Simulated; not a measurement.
# The substitutional impurity Bi_Al in AlN (P6_3mc) at charge 0

Wanted: the geometry of Bi_Al at charge 0 in AlN (P6_3mc), and the states that it brings. We take a cell of 72 host atoms with 1 Al taken out and 1 Bi put in.

Calculated with an electronic-structure code; plane-wave PAW DFT, r2SCAN; relaxation and single points of a defect supercell.

## (1) The starting structure

The cell holds 72 atoms: 35 Al, 36 N and 1 Bi. Its edges and angles: a = 9.320 Å, b = 9.320 Å, c = 9.956 Å, α = 90.0°, β = 90.0°, γ = 120.0°. It derives from AlN (space group P6_3mc). Nearest the centre at fractional (0.444, 0.556, 0.500): Bi34 at 0.00 Å, N11 at 1.89 Å, N43 at 1.89 Å, N35 at 1.89 Å, N40 at 1.90 Å, Al9 at 3.07 Å, Al13 at 3.07 Å, Al41 at 3.07 Å.

As a file:

```xyz
72
Lattice="9.3196 0.0000 0.0000 -4.6598 8.0710 0.0000 0.0000 0.0000 9.9565" Properties=species:S:1:pos:R:3 pbc="T T T"
Al    1.5533    0.8968    2.4852
Al    0.0000    1.7936    4.9743
N     1.5533    0.8968    4.3848
N     0.0000    1.7936    1.8957
Al    1.5533    0.8968    7.4634
Al    0.0000    1.7936    9.9525
N     1.5533    0.8968    9.3631
N     0.0000    1.7936    6.8739
Al    0.0000    3.5871    2.4852
Al   -1.5533    4.4839    4.9743
N     0.0000    3.5871    4.3848
N    -1.5533    4.4839    1.8957
Al    0.0000    3.5871    7.4634
Al   -1.5533    4.4839    9.9525
N     0.0000    3.5871    9.3631
N    -1.5533    4.4839    6.8739
Al   -1.5533    6.2774    2.4852
Al   -3.1065    7.1742    4.9743
N    -1.5533    6.2774    4.3848
N    -3.1065    7.1742    1.8957
Al   -1.5533    6.2774    7.4634
Al   -3.1065    7.1742    9.9525
N    -1.5533    6.2774    9.3631
N    -3.1065    7.1742    6.8739
Al    4.6598    0.8968    2.4852
Al    3.1065    1.7936    4.9743
N     4.6598    0.8968    4.3848
N     3.1065    1.7936    1.8957
Al    4.6598    0.8968    7.4634
Al    3.1065    1.7936    9.9525
N     4.6598    0.8968    9.3631
N     3.1065    1.7936    6.8739
Al    3.1065    3.5871    2.4852
Bi    1.5533    4.4839    4.9743
N     3.1065    3.5871    4.3848
N     1.5533    4.4839    1.8957
Al    3.1065    3.5871    7.4634
Al    1.5533    4.4839    9.9525
N     3.1065    3.5871    9.3631
N     1.5533    4.4839    6.8739
Al    1.5533    6.2774    2.4852
Al    0.0000    7.1742    4.9743
N     1.5533    6.2774    4.3848
N     0.0000    7.1742    1.8957
Al    1.5533    6.2774    7.4634
Al    0.0000    7.1742    9.9525
N     1.5533    6.2774    9.3631
N     0.0000    7.1742    6.8739
Al    7.7663    0.8968    2.4852
Al    6.2130    1.7936    4.9743
N     7.7663    0.8968    4.3848
N     6.2130    1.7936    1.8957
Al    7.7663    0.8968    7.4634
Al    6.2130    1.7936    9.9525
N     7.7663    0.8968    9.3631
N     6.2130    1.7936    6.8739
Al    6.2130    3.5871    2.4852
Al    4.6598    4.4839    4.9743
N     6.2130    3.5871    4.3848
N     4.6598    4.4839    1.8957
Al    6.2130    3.5871    7.4634
Al    4.6598    4.4839    9.9525
N     6.2130    3.5871    9.3631
N     4.6598    4.4839    6.8739
Al    4.6598    6.2774    2.4852
Al    3.1065    7.1742    4.9743
N     4.6598    6.2774    4.3848
N     3.1065    7.1742    1.8957
Al    4.6598    6.2774    7.4634
Al    3.1065    7.1742    9.9525
N     4.6598    6.2774    9.3631
N     3.1065    7.1742    6.8739
```

The host's dielectric constants go in as inputs: (4.49, 4.49, 4.72) for the electrons alone, (8.15, 8.15, 9.65) with the ions, computed on the host (DFPT, PBEsol, on the r2SCAN cell), and a cell off the functional's own equilibrium shifts the ionic part.

The cell's shortest repeat is 9.3 Å.

## (2) Relaxation, r2SCAN

Each atom starts 0.05 Å or so off its site in a random direction: a symmetric start keeps its symmetry, and would miss off-centre moves and Jahn–Teller distortions. Forces are taken at one point at (¼, ¼, ¼).

The input, q0.relax/input.yaml:

```yaml
crystal:
  lattice:
    - [3.10652185, 3.0e-08, 0.0]
    - [-1.55326095, 2.69032682, 0.0]
    - [0.0, 0.0, 4.97823886]
  atoms:
    - { symbol: Al, position: [0.66666667, 0.33333333, 0.49920333] }
    - { symbol: Al, position: [0.33333333, 0.66666667, 0.99920333] }
    - { symbol: "N", position: [0.66666667, 0.33333333, 0.88079667] }
    - { symbol: "N", position: [0.33333333, 0.66666667, 0.38079667] }
  supercell: [3, 3, 2]
  defects: [{ substitution: { at: 33, symbol: Bi } }]
basis:
  ecutwfc: 500
  xc_grid: 2
hamiltonian:
  xc: r2scan
  pseudopotentials: { kind: paw, paw: { folder: soft_1 } }
kpoints:
  mp_grid: { grid: [1, 1, 1], shift: [0.25, 0.25, 0.25] }
scf:
  occupations: { method: fixed }
  max_iter: 100
output:
  forces: true
  charged_corrections: { epsilon: [4.49, 4.49, 4.72], static_epsilon: [8.15, 8.15, 9.65] }
relax:
  f_tol: 0.02
  max_steps: 80
  random_displacement: { amplitude: 0.05, seed: 1999 }
checkpoint:
  write: "../q0.relax.run"
  compress: false
  write_wavefunctions: true
  write_every: 100000
```

On the command line:

```console
> dft run input.yaml --threads 4 --pin off --max-ram 7536MiB --backend cpu --events-out ev --progress --plain --runs-dir out
```

Numbers of over 12 decimals in the logs are rounded to 6 here.

Log:

```text
[... repeated set-up lines and file paths are left out, and long positions are rounded to six places ...]
Engine: dft, aarch64-unknown-linux-gnu
Pseudopotentials: kind: paw
Pseudopotential: Al, paw, valence charge 3, recommended cutoff 500 eV (meta_gga), soft_1/Al.paw
Pseudopotential: N, paw, valence charge 5, recommended cutoff 500 eV (meta_gga), soft_1/N.paw
Pseudopotential: Bi, paw, valence charge 15, recommended cutoff 500 eV (meta_gga), soft_1/Bi.paw
Functional definition: r2SCAN
  parameter k0 = 0.174
  parameter k1 = 0.065
  parameter a1 = 4.9479
  exchange = r2scan_x(k0 = k0, k1 = k1, a1 = a1)
  correlation = r2scan_c
Crystal: 72 atoms, lattice volume = 748.907 Å³
Basis set: ecut = 500 eV, 18913 PW (Γ), exchange–correlation on 144×144×150 points (8 copies of the dense FFT grid, shifted against one another)
Bands: 222, of which v1, the nominal top of the filled ones, is band 150 counted from 1 (149 counted from 0)
Symmetry: 1 space group operations
k-points: 1
Non-local potential: Al, projectors of the file, l = 0: 2, l = 1: 2, l = 2: 1
Non-local potential: N, projectors of the file, l = 0: 2, l = 1: 2, l = 2: 1
Non-local potential: Bi, projectors of the file, l = 0: 2, l = 1: 2, l = 2: 2, l = 3: 1
PAW form: soft (Blöchl's): semilocal exchange-correlation on the pseudo side does not see the compensation charge
PAW frozen core: Al, regenerated for the run's functional (the file was generated under x = pbe(κ = 0.804, μ = 0.219515), c = pbe(β = 0.066725))
PAW frozen core: N, regenerated for the run's functional (the file was generated under x = pbe(κ = 0.804, μ = 0.219515), c = pbe(β = 0.066725))
PAW frozen core: Bi, regenerated for the run's functional (the file was generated under x = pbe(κ = 0.804, μ = 0.219515), c = pbe(β = 0.066725))
PAW one-centre angular grid: Al, 302 points (default); XC on 160 Gauss nodes
PAW one-centre angular grid: N, 302 points (default); XC on 160 Gauss nodes
PAW one-centre angular grid: Bi, 590 points (default); XC on 160 Gauss nodes
Initial density: superposition of atomic densities (chi_scale 0.1, normalization cell, long waves kept (reshape's long-wave potential 0.17 eV rms))
Initial wavefunctions: pseudopotential atomic-orbital guess
Functional: x = r2scan, c = r2scan; τ floored in thin density (d = 2e-4 eV/Å³)
SCF iter   1: F=—  HF=-45319.697146 eV  |F-HF|=—  |Δ(HF+E_count)|=         —  Δρ=1.36e-1  dr2=1.69e2  dr2_τ=2.01e1  ethr=3.10e-3  ⟨swp⟩=5.0  Hψ=754  notcnv=0  defer=68
preconditioner: auto → Resta (q_TF=auto, 2.342 Å⁻¹)  ε∞=3.3  [insulator: Δε(μ)=1.696 eV  Ē_g=15.277 eV  n_scr=162 (ndim 8)  ℏωp=23.1 eV  f_vac=0.000  ε∞_Penn≈3.3]
SCF iter   2: F=—  HF=-45277.929337 eV  |F-HF|=—  |Δ(HF+E_count)|=    4.18e1  Δρ=4.66e-2  dr2=1.11e1  dr2_τ=3.80e0  ethr=3.10e-3  ⟨swp⟩=4.0  Hψ=499  notcnv=0  defer=67
SCF iter   3: F=—  HF=-45281.745306 eV  |F-HF|=—  |Δ(HF+E_count)|=    3.82e0  Δρ=2.40e-2  dr2=2.79e0  dr2_τ=1.50e-1  ethr=3.10e-3  ⟨swp⟩=3.0  Hψ=268  notcnv=0  defer=68
SCF iter   4: F=—  HF=-45282.059179 eV  |F-HF|=—  |Δ(HF+E_count)|=   3.14e-1  Δρ=2.69e-3  dr2=4.74e-2  dr2_τ=5.62e-3  ethr=9.31e-4  ⟨swp⟩=3.0  Hψ=310  notcnv=0  defer=69
SCF iter   5: F=—  HF=-45282.054975 eV  |F-HF|=—  |Δ(HF+E_count)|=   4.20e-3  Δρ=1.11e-3  dr2=1.04e-2  dr2_τ=1.42e-3  ethr=1.58e-5  ⟨swp⟩=3.0  Hψ=379  notcnv=0  defer=70
SCF iter   6: F=—  HF=-45282.053512 eV  |F-HF|=—  |Δ(HF+E_count)|=   1.46e-3  Δρ=2.52e-4  dr2=5.65e-4  dr2_τ=3.03e-5  ethr=3.45e-6  ⟨swp⟩=3.0  Hψ=305  notcnv=0  defer=70
SCF iter   7: F=—  HF=-45282.053028 eV  |F-HF|=—  |Δ(HF+E_count)|=   4.84e-4  Δρ=7.97e-5  dr2=4.76e-5  dr2_τ=6.68e-6  ethr=1.88e-7  ⟨swp⟩=2.0  Hψ=300  notcnv=0  defer=70
SCF iter   8: F=-45282.053021 eV  HF=-45282.053022 eV  |F-HF|=1.95e-6  |Δ(HF+E_count)|=   5.69e-6  Δρ=2.80e-5  dr2=5.67e-6  dr2_τ=5.25e-7  ethr=3.33e-9  ⟨swp⟩=5.0  Hψ=675  notcnv=0
SCF 1 converged in 8 iterations: F = -45282.053021 eV  dr2 = 5.67e-6
  greatest PAW one-centre occupation: 0.989 electrons in one spin orbital (limit 2), on the Bi atom at site 33 (counted from 0), in its partial waves of l = 2
relax step   1: F+E_penalty+E_count = -45282.05302053 eV  Δ(F+E_penalty+E_count) = +0.000e0 eV  max|allowed force component| = 1.106e1 eV/Å  Δτ_max = 0.0000 Å  (8 SCF iters, dr2 threshold 1.00e-5 eV, accepted)
[... the SCF cycles and remarks between the steps are left out from here to the last step ...]
relax step   2: F+E_penalty+E_count = -45288.73174417 eV  Δ(F+E_penalty+E_count) = -6.679e0 eV  max|allowed force component| = 4.886e0 eV/Å  Δτ_max = 0.1948 Å  (6 SCF iters, dr2 threshold 1.00e-4 eV, accepted)
relax step   3: F+E_penalty+E_count = -45291.21741810 eV  Δ(F+E_penalty+E_count) = -2.486e0 eV  max|allowed force component| = 7.828e-1 eV/Å  Δτ_max = 0.1996 Å  (6 SCF iters, dr2 threshold 1.00e-4 eV, accepted)
relax step   4: F+E_penalty+E_count = -45291.40445868 eV  Δ(F+E_penalty+E_count) = -1.870e-1 eV  max|allowed force component| = 4.585e-1 eV/Å  Δτ_max = 0.2000 Å  (6 SCF iters, dr2 threshold 3.83e-5 eV, accepted)
relax step   5: F+E_penalty+E_count = -45291.43373434 eV  Δ(F+E_penalty+E_count) = -2.928e-2 eV  max|allowed force component| = 5.144e-1 eV/Å  Δτ_max = 0.1283 Å  (6 SCF iters, dr2 threshold 1.31e-5 eV, accepted)
relax step   6: F+E_penalty+E_count = -45291.45865383 eV  Δ(F+E_penalty+E_count) = -2.492e-2 eV  max|allowed force component| = 1.507e-1 eV/Å  Δτ_max = 0.0332 Å  (5 SCF iters, dr2 threshold 9.08e-5 eV, accepted)
relax step   7: F+E_penalty+E_count = -45291.46110427 eV  Δ(F+E_penalty+E_count) = -2.450e-3 eV  max|allowed force component| = 4.829e-2 eV/Å  Δτ_max = 0.0199 Å  (6 SCF iters, dr2 threshold 1.95e-6 eV, accepted)
relax step   8: F+E_penalty+E_count = -45291.46104244 eV  Δ(F+E_penalty+E_count) = +6.183e-5 eV  max|allowed force component| = 4.639e-2 eV/Å  Δτ_max = 0.0144 Å  (6 SCF iters, rejected (line search))
relax step   9: F+E_penalty+E_count = -45291.46110432 eV  Δ(F+E_penalty+E_count) = -4.152e-8 eV  max|allowed force component| = 4.830e-2 eV/Å  Δτ_max = 0.0000 Å  (6 SCF iters, accepted)
relax step  10: F+E_penalty+E_count = -45291.46104702 eV  Δ(F+E_penalty+E_count) = +5.730e-5 eV  max|allowed force component| = 4.631e-2 eV/Å  Δτ_max = 0.0144 Å  (6 SCF iters, rejected (line search))
SCF iter   1: F=—  HF=-45291.462225 eV  |F-HF|=—  |Δ(HF+E_count)|=         —  Δρ=3.25e-4  dr2=9.56e-4  dr2_τ=3.44e-3  ethr=3.15e-6  ⟨swp⟩=5.0  Hψ=430  notcnv=0  defer=70
SCF iter   2: F=—  HF=-45291.462255 eV  |F-HF|=—  |Δ(HF+E_count)|=   3.08e-5  Δρ=1.77e-4  dr2=2.42e-4  dr2_τ=6.00e-6  ethr=3.19e-7  ⟨swp⟩=2.0  Hψ=382  notcnv=0  defer=69
SCF iter   3: F=—  HF=-45291.462209 eV  |F-HF|=—  |Δ(HF+E_count)|=   4.66e-5  Δρ=8.02e-5  dr2=5.61e-5  dr2_τ=7.46e-6  ethr=8.07e-8  ⟨swp⟩=2.0  Hψ=281  notcnv=0  defer=64
SCF iter   4: F=—  HF=-45291.461671 eV  |F-HF|=—  |Δ(HF+E_count)|=   5.38e-4  Δρ=2.23e-5  dr2=2.15e-6  dr2_τ=2.71e-7  ethr=1.87e-8  ⟨swp⟩=2.0  Hψ=308  notcnv=0  defer=64
SCF iter   5: F=—  HF=-45291.461671 eV  |F-HF|=—  |Δ(HF+E_count)|=   7.12e-7  Δρ=8.74e-6  dr2=3.71e-7  dr2_τ=2.89e-8  ethr=7.16e-10  ⟨swp⟩=2.0  Hψ=308  notcnv=0  defer=64
SCF iter   6: F=-45291.461672 eV  HF=-45291.461672 eV  |F-HF|=4.23e-9  |Δ(HF+E_count)|=   1.97e-7  Δρ=1.32e-6  dr2=1.23e-8  dr2_τ=1.04e-9  ethr=3.33e-11  ⟨swp⟩=4.0  Hψ=635  notcnv=0
SCF 11 converged in 6 iterations: F = -45291.461672 eV  dr2 = 1.23e-8
relax step  11: F+E_penalty+E_count = -45291.46167167 eV  Δ(F+E_penalty+E_count) = -5.674e-4 eV  max|allowed force component| = 3.245e-3 eV/Å  Δτ_max = 0.0070 Å  (6 SCF iters, accepted)
NSCF: frozen V_eff on 1 k-points
the band table was solved once a step of the walk had ended and its energy, with any forces and stress, was formed, with the checks that follow a solve (1218 applications of the Hamiltonian). They found nothing against the state; [...]
iter 1 solved again at ethr=4.12e-12 eV; its pass at ethr=3.10e-3 eV (dr2=1.24e-8 eV) is discarded
SCF iter   1: F=—  HF=-45291.461672 eV  |F-HF|=—  |Δ(HF+E_count)|=         —  Δρ=1.32e-6  dr2=1.23e-8  dr2_τ=1.03e-9  ethr=4.12e-12  ⟨swp⟩=2.0  Hψ=620  notcnv=0
SCF iter   2: F=-45291.461672 eV  HF=-45291.461672 eV  |F-HF|=1.18e-9  |Δ(HF+E_count)|=    0.00e0  Δρ=5.69e-7  dr2=1.68e-9  dr2_τ=2.53e-10  ethr=4.10e-12  ⟨swp⟩=3.0  Hψ=526  notcnv=0
SCF 12 converged in 2 iterations: F = -45291.461672 eV  dr2 = 1.68e-9
NSCF: frozen V_eff on 1 k-points
the band table was solved once a step of the walk had ended and its energy, with any forces and stress, was formed, with the checks that follow a solve (788 applications of the Hamiltonian). They found nothing against the state; [...]
SCF converged after 2 iterations
Free energy (F): -45291.461672 eV
Harris-Foulkes:  -45291.461672 eV  (|F-HF|=1.18e-9)
Internal energy: -45291.461672 eV  (E = F + TS)
E sigma→0 (E₀):  -45291.461672 eV
Fermi energy:    9.229751 eV
--- Per-component energies (eV) ---
  E_band       = 374.772123
  E_kinetic    = 5930.811953
  E_local      = -9072.420465  (includes V_loc(G=0)·N_el)
  E_nonlocal   = 1975.747810
  E_hartree    = 3428.655478
  E_xc         = -3581.019449
  E_vxc        = -4365.634194  (∫ρ·V_xc dr)
  E_paw        = -31993.148570  (= ΣΔE_a)
  E_vpaw       = -1185.624680  (= ΣTr[D̂ρ^β])
  E_aug_tail   = 0.000450  (compensation charges beyond the density's cutoff)
  E_vtau       = 234.580307  (kinetic-family band-sum trace: ∫τ·v_τ [+ j·A + Jᵃ·Aᵃ] dr)
  E_ewald      = -11977.796124
  E_core_change = -2.292755  (= ΣΔE_core)
  E_smearing   = -0.000000  (= −TS)
  E_closure    = 0.000000  (closes the sum)
  Σ components = -45291.461672   (vs F -45291.461672, Δ=0.00e0)
--- Forces (eV/Å), atoms counted from 1 ---
  atom   1  Al     0.00115825     0.00000091    -0.00006079
  atom   2  Al     0.00012746     0.00043032     0.00079596
  [... 6 atoms left out ...]
  atom   9  Al     0.00185224     0.00115107     0.00054293
  [... 1 atom left out ...]
  atom  11  N      0.00138554     0.00296645     0.00105291
  [... 1 atom left out ...]
  atom  13  Al    -0.00218230    -0.00045131     0.00184772
  [... 20 atoms left out ...]
  atom  34  Bi    -0.00210746     0.00149790     0.00004507
  atom  35  N      0.00069522    -0.00058561    -0.00349563
  [... 1 atom left out ...]
  atom  37  Al     0.00223036    -0.00116425     0.00061526
  [... 2 atoms left out ...]
  atom  40  N     -0.00174989     0.00111532    -0.00009458
  atom  41  Al    -0.00011796    -0.00268014     0.00066432
  [... 1 atom left out ...]
  atom  43  N     -0.00182806    -0.00207032     0.00129776
  [... 1 atom left out ...]
  atom  45  Al    -0.00041840     0.00208336     0.00213536
  [... 27 atoms left out ...]
  max |Σ_I F_I| component: 1.73e-2 eV/Å
--- Band table (eV) ---
  k-point 0: bands = ["-14.7315", "-14.7268", "-14.6435", "-14.6107", [... 214 left out ...] "18.2650", "18.3857", "18.4685", "18.6119"]
--- Relaxed structure (11 steps of the walk, 9 accepted, 0 SCFs on fresh bases) ---
  F+E_penalty+E_count = -45291.46167167 eV   max|allowed force component| = 3.245e-3 eV/Å
  atoms:
    - { symbol: Al, position: [0.221468, 0.109843, 0.249102] }
    - { symbol: Al, position: [0.106155, 0.218362, 0.497832] }
    [... 6 atoms left out ...]
    - { symbol: Al, position: [0.218577, 0.442343, 0.236309] }
    [... 1 atom left out ...]
    - { symbol: N, position: [0.192530, 0.429476, 0.423551] }
    [... 1 atom left out ...]
    - { symbol: Al, position: [0.214996, 0.440584, 0.763488] }
    [... 20 atoms left out ...]
    - { symbol: Bi, position: [0.443612, 0.555425, 0.509490] }
    - { symbol: N, position: [0.568946, 0.430312, 0.423836] }
    [... 1 atom left out ...]
    - { symbol: Al, position: [0.558475, 0.440740, 0.763357] }
    [... 2 atoms left out ...]
    - { symbol: N, position: [0.444117, 0.555085, 0.755532] }
    - { symbol: Al, position: [0.556858, 0.780604, 0.236326] }
    [... 1 atom left out ...]
    - { symbol: N, position: [0.569678, 0.806508, 0.423595] }
    [... 1 atom left out ...]
    - { symbol: Al, position: [0.558611, 0.784218, 0.763482] }
    [... 27 atoms left out ...]
```

It took 1.9 min on 4 threads of Arm Neoverse V2, shared host; peak memory 1.7 GiB.

The steps of the relaxation:

```csv
step,energy less that of the first step (eV),largest force component (eV/Å)
1,0.0000,11.0590
2,-6.6787,4.8862
3,-9.1644,0.7828
4,-9.3514,0.4585
5,-9.3807,0.5144
6,-9.4056,0.1507
7,-9.4081,0.0483
8,-9.4080,0.0464
9,-9.4081,0.0483
10,-9.4080,0.0463
11,-9.4087,0.0032
```

Relaxation steps 8, 10 were tried and not accepted.

The atoms that moved most (Å, from the sites as typed, ahead of the random displacement, the mean shift of all atoms taken out):

```csv
atom,dx,dy,dz,length
N40,0.001,-0.001,0.651,0.651
N11,-0.205,-0.118,-0.165,0.288
N43,0.000,0.235,-0.165,0.287
N35,0.192,-0.111,-0.162,0.275
Al38,0.000,0.000,-0.162,0.162
Al13,-0.048,-0.028,0.141,0.151
Al45,0.000,0.055,0.141,0.151
Al37,0.046,-0.027,0.140,0.150
```

The largest force component ends at 0.0032 eV/Å, within the tolerance of 0.02 eV/Å. The energy fell by 9.41 eV, counted from the randomly displaced start.

Neighbours of Bi34 at the end:

```csv
atom,distance (Å)
N35,2.194
N43,2.200
N11,2.200
N40,2.450
Al13,3.131
Al45,3.131
Al37,3.134
Al10,3.142
Al42,3.143
Al2,3.145
Al66,3.147
Al26,3.148
Al58,3.149
```

(Continued in part 2 of 2.)

[Logs are printed without paths, hosts, clocks, repeated set-up lines and the standing remarks that a program may print on its own settings, such as how far it seeks lower states.]

[Hosts, paths, dates, database ids (printed as entryN), source tags and the programs' standing remarks are cut or masked in the printed files.]

[A defect's name tells the site on which it was built; relaxed atoms can leave that site.]

[For some hosts the program warned that the k-mesh of the response run may be too coarse for force constants and the static dielectric constant; such warnings are not shown here.]
